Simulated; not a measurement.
# Li_Ba in BaLiF3 (Pm-3m), charge 0

Aim: the structure, spin and electronic states of Li_Ba in BaLiF3 (Pm-3m) with charge 0. The model is a cell of 80 host atoms with 1 Ba taken out and 1 Li put in.

Calculated with an electronic-structure code; plane-wave PAW DFT, PBEsol; relaxation and single points of a defect supercell.

This is a report of a sequence of runs, with most program output left out.

## (1) Set-up

The cell holds 80 atoms: 15 Ba, 17 Li and 48 F. Its edges and angles: a = 11.197 Å, b = 11.197 Å, c = 11.197 Å, α = 60.0°, β = 60.0°, γ = 60.0°. It derives from BaLiF3 (space group Pm-3m). Nearest the centre at fractional (0.500, 0.500, 0.500): Li71 at 0.00 Å, F58 at 2.80 Å, F38 at 2.80 Å, F36 at 2.80 Å, F59 at 2.80 Å, F55 at 2.80 Å, F65 at 2.80 Å, F40 at 2.80 Å.

The host's dielectric constants go in as inputs: 2.69 for the electrons alone, 15.66 with the ions, from a response run on this crystal (DFPT, PBEsol) at that run's own cell.

The cell's shortest repeat is 11.2 Å.

The total moment is held at 1 μB.

## (2) Relaxing the atoms, PBEsol

Each atom starts 0.05 Å or so off its site in a random direction: a symmetric start keeps its symmetry, and would miss off-centre moves and Jahn–Teller distortions. Forces are taken at one point at (¼, ¼, ¼). The electron count is odd, so at least one spin is unpaired; this run locks the moment at 1 μB.

Contents of q0_M1.relax/input.yaml:

```yaml
crystal:
  lattice:
    - [0.0, 7.91722089, 7.91722089]
    - [7.91722089, 0.0, 7.91722089]
    - [7.91722089, 7.91722089, 0.0]
  atoms:
    - { symbol: Ba, position: [0.0, 0.0, 0.0] }
    - { symbol: Ba, position: [0.25, 0.25, 0.25] }
    - { symbol: Li, position: [0.125, 0.125, 0.125] }
    - { symbol: Li, position: [0.375, 0.375, 0.375] }
    - { symbol: F, position: [0.0, 0.25, 0.25] }
    - { symbol: F, position: [0.25, 0.0, 0.0] }
    - { symbol: F, position: [0.0, 0.0, 0.25] }
    - { symbol: F, position: [0.25, 0.25, 0.0] }
    - { symbol: F, position: [0.0, 0.25, 0.0] }
    - { symbol: F, position: [0.25, 0.0, 0.25] }
    - { symbol: Ba, position: [0.0, 0.0, 0.5] }
    - { symbol: Ba, position: [0.25, 0.25, 0.75] }
    - { symbol: Li, position: [0.125, 0.125, 0.625] }
    - { symbol: Li, position: [0.375, 0.375, 0.875] }
    - { symbol: F, position: [0.0, 0.25, 0.75] }
    - { symbol: F, position: [0.25, 0.0, 0.5] }
    - { symbol: F, position: [0.0, 0.0, 0.75] }
    - { symbol: F, position: [0.25, 0.25, 0.5] }
    - { symbol: F, position: [0.0, 0.25, 0.5] }
    - { symbol: F, position: [0.25, 0.0, 0.75] }
    - { symbol: Ba, position: [0.0, 0.5, 0.0] }
    - { symbol: Ba, position: [0.25, 0.75, 0.25] }
    - { symbol: Li, position: [0.125, 0.625, 0.125] }
    - { symbol: Li, position: [0.375, 0.875, 0.375] }
    - { symbol: F, position: [0.0, 0.75, 0.25] }
    - { symbol: F, position: [0.25, 0.5, 0.0] }
    - { symbol: F, position: [0.0, 0.5, 0.25] }
    - { symbol: F, position: [0.25, 0.75, 0.0] }
    - { symbol: F, position: [0.0, 0.75, 0.0] }
    - { symbol: F, position: [0.25, 0.5, 0.25] }
    - { symbol: Ba, position: [0.0, 0.5, 0.5] }
    - { symbol: Ba, position: [0.25, 0.75, 0.75] }
    - { symbol: Li, position: [0.125, 0.625, 0.625] }
    - { symbol: Li, position: [0.375, 0.875, 0.875] }
    - { symbol: F, position: [0.0, 0.75, 0.75] }
    - { symbol: F, position: [0.25, 0.5, 0.5] }
    - { symbol: F, position: [0.0, 0.5, 0.75] }
    - { symbol: F, position: [0.25, 0.75, 0.5] }
    - { symbol: F, position: [0.0, 0.75, 0.5] }
    - { symbol: F, position: [0.25, 0.5, 0.75] }
    - { symbol: Ba, position: [0.5, 0.0, 0.0] }
    - { symbol: Ba, position: [0.75, 0.25, 0.25] }
    - { symbol: Li, position: [0.625, 0.125, 0.125] }
    - { symbol: Li, position: [0.875, 0.375, 0.375] }
    - { symbol: F, position: [0.5, 0.25, 0.25] }
    - { symbol: F, position: [0.75, 0.0, 0.0] }
    - { symbol: F, position: [0.5, 0.0, 0.25] }
    - { symbol: F, position: [0.75, 0.25, 0.0] }
    - { symbol: F, position: [0.5, 0.25, 0.0] }
    - { symbol: F, position: [0.75, 0.0, 0.25] }
    - { symbol: Ba, position: [0.5, 0.0, 0.5] }
    - { symbol: Ba, position: [0.75, 0.25, 0.75] }
    - { symbol: Li, position: [0.625, 0.125, 0.625] }
    - { symbol: Li, position: [0.875, 0.375, 0.875] }
    - { symbol: F, position: [0.5, 0.25, 0.75] }
    - { symbol: F, position: [0.75, 0.0, 0.5] }
    - { symbol: F, position: [0.5, 0.0, 0.75] }
    - { symbol: F, position: [0.75, 0.25, 0.5] }
    - { symbol: F, position: [0.5, 0.25, 0.5] }
    - { symbol: F, position: [0.75, 0.0, 0.75] }
    - { symbol: Ba, position: [0.5, 0.5, 0.0] }
    - { symbol: Ba, position: [0.75, 0.75, 0.25] }
    - { symbol: Li, position: [0.625, 0.625, 0.125] }
    - { symbol: Li, position: [0.875, 0.875, 0.375] }
    - { symbol: F, position: [0.5, 0.75, 0.25] }
    - { symbol: F, position: [0.75, 0.5, 0.0] }
    - { symbol: F, position: [0.5, 0.5, 0.25] }
    - { symbol: F, position: [0.75, 0.75, 0.0] }
    - { symbol: F, position: [0.5, 0.75, 0.0] }
    - { symbol: F, position: [0.75, 0.5, 0.25] }
    - { symbol: Li, position: [0.5, 0.5, 0.5] }
    - { symbol: Ba, position: [0.75, 0.75, 0.75] }
    - { symbol: Li, position: [0.625, 0.625, 0.625] }
    - { symbol: Li, position: [0.875, 0.875, 0.875] }
    - { symbol: F, position: [0.5, 0.75, 0.75] }
    - { symbol: F, position: [0.75, 0.5, 0.5] }
    - { symbol: F, position: [0.5, 0.5, 0.75] }
    - { symbol: F, position: [0.75, 0.75, 0.5] }
    - { symbol: F, position: [0.5, 0.75, 0.5] }
    - { symbol: F, position: [0.75, 0.5, 0.75] }
  host:
    repeats: [2, 2, 2]
    atoms:
      - { symbol: Ba, position: [0.0, 0.0, 0.0] }
      - { symbol: Ba, position: [0.5, 0.5, 0.5] }
      # ... 8 more atoms of the perfect host
basis:
  ecutwfc: 420
  xc_grid: 2
hamiltonian:
  xc: pbesol
kpoints:
  mp_grid: { grid: [1, 1, 1], shift: [0.25, 0.25, 0.25] }
magnetization:
  spin_polarized: true
  initial_magnetization: 1
  spin_locking: { lock_magnetization: hard }
scf:
  occupations: { method: fixed }
  max_iter: 100
output:
  forces: true
  charged_corrections:
    epsilon: 2.69
    static_epsilon: 15.66
    defect_position: [0.5, 0.5, 0.5]
relax:
  f_tol: 0.02
  max_steps: 80
  random_displacement: { amplitude: 0.05, seed: 9189 }
checkpoint:
  write: "../q0_M1.relax.run"
  compress: false
  write_wavefunctions: true
  write_every: 100000
```

Command:

```
dft run input.yaml --threads 4 --pin off --max-ram 7536MiB --backend cpu --events-out ev --progress --plain --runs-dir out
```

The job ended after 3.8 min (4 threads of Arm Neoverse V1, shared host; peak memory 3 GiB).

Residual by cycle:

cycle, log10 residual and a bar from the least value:
```
        1        2.3 ##############################
       10        0.1 #################
       19       -0.3 ##############
       28       -1.9 ####
       37       -1.2 ########
       46       -2.3 #
       55       -2.2 #
       64       -1.7 #####
       73       -2.5 
       82       -2.1 ##
       91       -2.4 #
      100       -0.7 ###########
```

After 100 cycles the residual stands at 0.19, against 0.050 at cycle 51 and a least value of 0.0019. The cap of 100 cycles in the input ended the loop.

The program's message: “Error: did not converge after 100 iterations: dr2 = 1.94e-1 (threshold 1.00e-5), under the density mixer `msr1`, which `scf.mixing.algorithm: auto` chose by the deck's other keys (a typed `msr1` with …”

## (3) Relaxation

Random displacements of about 0.05 Å break the site symmetry at the start, so that the relaxation can reach a distorted minimum if there is one. Forces are taken at one point at (¼, ¼, ¼). The electron count is odd, so at least one spin is unpaired; this run locks the moment at 1 μB.

Run again with a Fermi–Dirac width of 0.01 eV in place of fixed occupations.

q0_M1.relax_smeared/input.yaml, as its differences from q0_M1.relax/input.yaml of step 2:

```diff
@@ -104,3 +104,3 @@
 scf:
-  occupations: { method: fixed }
+  occupations: { method: fermi_dirac, width: 0.01 }
   max_iter: 100
@@ -117,3 +117,3 @@
 checkpoint:
-  write: "../q0_M1.relax.run"
+  write: "../q0_M1.relax_smeared.run"
   compress: false
```

The job ended after 9.8 min (4 threads; peak memory 3.8 GiB; 39 min of CPU time).

The steps of the relaxation:

```
step  energy less that of the first step (eV)  largest force component (eV/Å)
   1                                   0.0000                          0.6935
   2                                  -0.3522                          0.5140
   3                                  -0.5501                          0.1982
   4                                  -0.6696                          0.2245
   5                                  -0.7945                          0.2951
   6                                  -0.9121                          0.2089
   7                                  -0.9989                          0.2730
   8                                  -1.0819                          0.2001
   9                                  -1.1072                          0.0267
  10                                  -1.1072                          0.0272
  11                                  -1.1077                          0.0068
```

The atoms that moved most (Å, from the sites as typed, ahead of the random displacement, the mean shift of all atoms taken out):

```
atom      dx      dy      dz  length
Li71   0.645  -0.645  -0.647   1.118
 F76  -0.013   0.105   0.104   0.148
 F58  -0.103   0.105   0.013   0.147
 F70  -0.102   0.013   0.105   0.147
Ba42   0.119   0.013   0.013   0.120
Ba52  -0.012  -0.118   0.010   0.119
Ba62  -0.012   0.009  -0.118   0.119
 F38  -0.073   0.070  -0.008   0.101
```

The largest force component ends at 0.0068 eV/Å, within the tolerance of 0.02 eV/Å. The energy fell by 1.11 eV, counted from the randomly displaced start.

Neighbours of Li71 at the end:

```
atom  distance (Å)
 F38         1.897
 F40         1.897
 F36         1.898
Li33         2.396
 F77         3.103
 F79         3.103
 F55         3.103
 F67         3.104
 F59         3.104
 F65         3.109
```

[end of part 1 of 2]

[Logs are printed without paths, hosts, clocks, repeated set-up lines and the standing remarks that a program may print on its own settings, such as how far it seeks lower states.]

[Hosts, paths, dates, database ids (printed as entryN), source tags and the programs' standing remarks are cut or masked in the printed files.]

[A defect's name tells the site on which it was built; relaxed atoms can leave that site.]

[For some hosts the program warned that the k-mesh of the response run may be too coarse for force constants and the static dielectric constant; such warnings are not shown here.]
